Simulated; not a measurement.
# Bands by layer and vacuum level of the (111) face of PbO2 (18-atom slab), part 3 of 3

How far below the vacuum do the levels of the (111) face of PbO2 (18-atom slab) lie, and where along the normal do they sit? Spin–orbit coupling is left out of the bands unless a step names it.

DFT, LDA, plane-wave PAW, default files, scalar-relativistic.

So far. Step 2 (The crystal that the slab is cut from): At this lattice the functional leaves a pressure of -10.2 GPa, which narrows the bands against the functional's own equilibrium. At the Fermi level the DOS is 0.29 states/eV a cell, and on the broadened curves O 2p holds 93 % of the total there.

## (4) Bands by layer (continued)

The planar mean, electrostatic potential oscillates, so the rows of the table below give means over windows of 1.44 Å about each position, cut where the curve ends. Its maxima inside the range that stand out by 2 % of the span (Å: eV): 8.1: -7.65, 9.5: 3.46, 11.1: -7.92, 12.6: 3.46, 14.0: -7.70, 15.6: 4.17, 17.2: -7.70, 18.6: 3.46, 20.1: -7.92, 21.6: 3.46, 23.1: -7.65. Its minima: 7.6: -9.24, 8.5: -9.48, 10.7: -9.57, 11.4: -9.34, 13.6: -9.19, 14.4: -9.21, 16.7: -9.21, 17.6: -9.19, 19.8: -9.34, 20.5: -9.57, 22.6: -9.48, 23.5: -9.24.

From the Fermi level. The planar mean, electrostatic potential by z; means over each step:

z (Å), planar mean, electrostatic potential (eV) and a bar from the least value:
```
     0.72       7.04 ##############################
     2.16       7.04 ##############################
     3.60       7.04 ##############################
     5.04       7.01 ##############################
     6.48       4.36 #########################
     7.92      -8.19 
     9.36      -1.03 ##############
    10.80      -8.09 
    12.24      -1.39 #############
    13.68      -7.42 ##
    15.12      -1.69 #############
    16.56      -5.87 #####
    18.00      -3.80 #########
    19.44      -5.16 ######
    20.88      -4.51 #######
    22.32      -4.66 #######
    23.76      -4.68 #######
    25.20       6.54 #############################
    26.64       7.03 ##############################
    28.08       7.04 ##############################
    29.52       7.04 ##############################
    30.96       7.04 ##############################
```

The intensity has structure finer than the step of the table below, so its rows give means over 1 eV, whole bins alone (the curve runs from -20.4 to 1.38 eV). Peaks (eV: height): O K -3.0: 48.6, -0.5: 99.7; O K, E along x -3.0: 51.1, -0.6: 92.9; O K, E along y -3.0: 51.1, -0.6: 92.9; O K, E along z -0.5: 114.

Shapes are the site's partial DOS without matrix elements, which overweights lines from ligand s bands. The intensity by emission energy less the core level's binding energy, zero at the Fermi level; means over each step; values in % of the unpolarised maximum:

| emission energy less the core level's binding energy (eV) | O K | O K, E along x | O K, E along y | O K, E along z |
| --- | --- | --- | --- | --- |
| -19 | 0.155 | 0.147 | 0.147 | 0.171 |
| -18 | 0.358 | 0.330 | 0.330 | 0.415 |
| -17 | 0.550 | 0.522 | 0.522 | 0.606 |
| -16 | 1.15 | 1.15 | 1.15 | 1.16 |
| -15 | 1.48 | 1.49 | 1.49 | 1.47 |
| -14 | 0.704 | 0.700 | 0.700 | 0.713 |
| -13 | 0.339 | 0.335 | 0.335 | 0.349 |
| -12 | 0.279 | 0.277 | 0.277 | 0.282 |
| -11 | 0.346 | 0.344 | 0.344 | 0.350 |
| -10 | 0.566 | 0.560 | 0.560 | 0.579 |
| -9 | 1.89 | 1.83 | 1.83 | 1.99 |
| -8 | 7.69 | 7.51 | 7.51 | 8.06 |
| -7 | 7.69 | 7.69 | 7.69 | 7.69 |
| -6 | 5.22 | 5.26 | 5.26 | 5.14 |
| -5 | 13.1 | 13.5 | 13.5 | 12.3 |
| -4 | 33.6 | 33.8 | 33.8 | 33.3 |
| -3 | 45.5 | 47.4 | 47.4 | 41.8 |
| -2 | 37.6 | 38.5 | 38.5 | 35.8 |
| -1 | 77.5 | 76.2 | 76.2 | 80.2 |
| 0 | 41.6 | 38.2 | 38.2 | 47.9 |

Window up to 6.7 eV. Shell moments, by row:

| element | shell | occupied states an atom | centre of occupied part (eV) | rms width of occupied part (eV) | centre up to the window's top (eV) | rms width up to the window's top (eV) |
| --- | --- | --- | --- | --- | --- | --- |
| O | 2s | 1.808 | -15.49 | 3.563 | -14.64 | 5.403 |
| O | 2p | 4.833 | -2.592 | 2.566 | -2.004 | 2.924 |
| Pb | 6s | 1.221 | -8.199 | 3.659 | -4.266 | 5.862 |
| Pb | 6p | 1.364 | -8.092 | 6.565 | -2.684 | 8.601 |
| Pb | 5d | 9.991 | -15.2 | 1.664 | -15.19 | 1.711 |

Broadened DOS, unweighted empty DOS against E, zero at the Fermi level; read off at these points:

| E (eV) | broadened DOS, unweighted empty DOS (states/eV/cell) |
| --- | --- |
| -0.750 | 8.9e-4 |
| -0.500 | 0.0306 |
| -0.250 | 0.285 |
| 0.000 | 0.865 |
| 0.250 | 1.07 |
| 0.500 | 0.974 |
| 0.750 | 1.20 |
| 1.000 | 1.61 |
| 1.250 | 2.52 |
| 1.500 | 4.31 |
| 1.750 | 6.60 |
| 2.000 | 8.16 |
| 2.075 | 8.32 |
| 2.250 | 8.19 |
| 2.500 | 7.15 |
| 2.750 | 4.12 |
| 3.000 | 1.11 |
| 3.250 | 0.121 |
| 3.500 | 0.00467 |
| 3.750 | 7.7e-5 |
| 4.000 | 0 |
| 4.250 | 0 |
| 4.500 | 2.7e-4 |
| 4.750 | 0.00855 |
| 5.000 | 0.120 |
| 5.250 | 0.734 |
| 5.500 | 2.24 |
| 5.750 | 3.80 |
| 6.000 | 4.92 |

Recipe: projected DOS times atomic cross section and asymmetry factor (linear light, 54.7° from the polarisation), occupied states only, Fermi edge at 77 K, a Lorentzian width of 0.2 eV growing by 0.05 eV per eV of binding energy, and a resolution of 0.15 eV. Each atom is damped by exp[−depth/(λ cos θ)], θ = 0° from the normal, λ from the universal curve. Curves are cut 10 eV under the photon energy, above any shell that the free atom's threshold puts out of reach, or at the lower edge of the window: 11.2 eV at 21.2 eV, 20.4 eV at 100 eV, 20.4 eV at 1486.7 eV, 20.4 eV at 2150 eV and 20.4 eV at 5414.7 eV. Matrix elements of the solid and inelastic losses aren't modelled, nor non-dipole terms, which matter above 3 keV.

How the area divides among the shells (%):

| shell | 21.2 eV | 100 eV | 1486.7 eV | 2150 eV | 5414.7 eV |
| --- | --- | --- | --- | --- | --- |
| O 2s | 0.0 | 13.2 | 8.2 | 6.3 | 4.0 |
| O 2p | 95.6 | 38.5 | 1.5 | 0.8 | 0.2 |
| Pb 6s | 1.2 | 0.2 | 1.4 | 1.6 | 3.0 |
| Pb 6p | 3.2 | 0.3 | 0.9 | 1.1 | 1.8 |
| Pb 5d | 0.0 | 47.8 | 87.9 | 90.3 | 90.9 |

Regions along c: top from 21.6 to 27.8 Å, middle from 13.4 to 17.8 Å.

States with weight above 0.08 nearest the zero at K of the zone, within the window kept, -8.0 to 2.6 eV (levels that the program groups as degenerate share a row):

| E (eV) | weight, total | weight, top | weight, middle |
| --- | --- | --- | --- |
| -2.00 | 1.00 | 0.10 | 0.36 |
| -1.87 | 2.00 | 0.40 | 0.41 |
| -0.68 | 1.00 | 0.04 | 0.32 |
| -0.68 | 2.00 | 0.21 | 0.99 |
| -0.54 | 2.00 | 0.23 | 0.29 |
| -0.46 | 1.00 | 0.31 | 0.04 |
| -0.45 | 1.00 | 0.28 | 0.01 |
| -0.35 | 1.00 | 0.00 | 0.49 |
| -0.28 | 2.00 | 0.21 | 0.52 |
| -0.12 | 2.00 | 0.77 | 0.04 |

States with weight above 0.08 nearest the zero at Γ of the zone, within the window kept, -8.0 to 2.6 eV (levels that the program groups as degenerate share a row):

| E (eV) | weight, total | weight, top | weight, middle |
| --- | --- | --- | --- |
| -1.48 | 2.00 | 0.13 | 0.96 |
| -1.43 | 2.00 | 0.28 | 0.11 |
| -1.37 | 2.00 | 0.24 | 0.86 |
| -1.24 | 2.00 | 0.20 | 0.23 |
| -1.21 | 2.00 | 0.13 | 0.49 |
| -0.91 | 1.00 | 0.23 | 0.18 |
| -0.74 | 1.00 | 0.47 | 0.01 |
| -0.61 | 1.00 | 0.36 | 0.12 |
| 0.24 | 1.00 | 0.17 | 0.22 |
| 1.32 | 1.00 | 0.15 | 0.40 |

The largest force component on a free atom is 0.022 eV/Å, so the atoms are at rest for these settings too. At the Fermi level the DOS is 4.58 states/eV a cell, and on the broadened curves O 2p holds 96 % of the total there.

## (5) Outcome

| Quantity | Value |
| --- | --- |
| work function | 7.04 eV |

What this shows: The Fermi level of the (111) face of PbO2 (18-atom slab) lies 7.04 eV below the vacuum. Only the strongest levels a point were stored, too few to count surface states. At 21.2 eV the valence spectrum has its highest listed peaks within 10.8 eV at 0.6 eV (O 2p) and 3.0 eV (O 2p). At 1486.7 eV the valence spectrum has its highest listed peak within 13 eV at 0.7 eV (O 2p), and the deeper Pb 5d line at 15.3 eV is higher still (without the spin–orbit splitting that a measurement shows). The shell named is the one with most of the intensity, cross sections included, not always the one with most states there. The structure comes from a computed Materials Project entry, not from a measurement. Semilocal functionals put filled localised shells such as Pb 5d too near the top of the filled states. Spin–orbit coupling is left out, which matters for the heavy atoms here.

Measured cost of the runs behind these results (LDA, PbO2, cutoff 420 eV), all on 4 threads of Arm Neoverse V1, shared host:

| run | atoms | k-mesh | dense mesh | wall time |
| --- | --- | --- | --- | --- |
| SCF and DOS | 3 | 12×12×12 | 18×18×18 | 3.6 s |
| relaxation of atoms | 18 | 12×12×1 | – | 59 s |
| SCF, states at listed k-points and DOS | 18 | 12×12×1 | – | 45 s |

[Logs are printed without paths, hosts, clocks, repeated set-up lines and the standing remarks that a program may print on its own settings, such as how far it seeks lower states.]

[Hosts, paths, dates, database ids (printed as entryN), source tags and the programs' standing remarks are cut or masked in the printed files.]

[Maps of the electrostatic potential energy from the program leave out the sawtooth potential of an applied field or a dipole correction, so their vacuum need not be flat; work functions include it.]
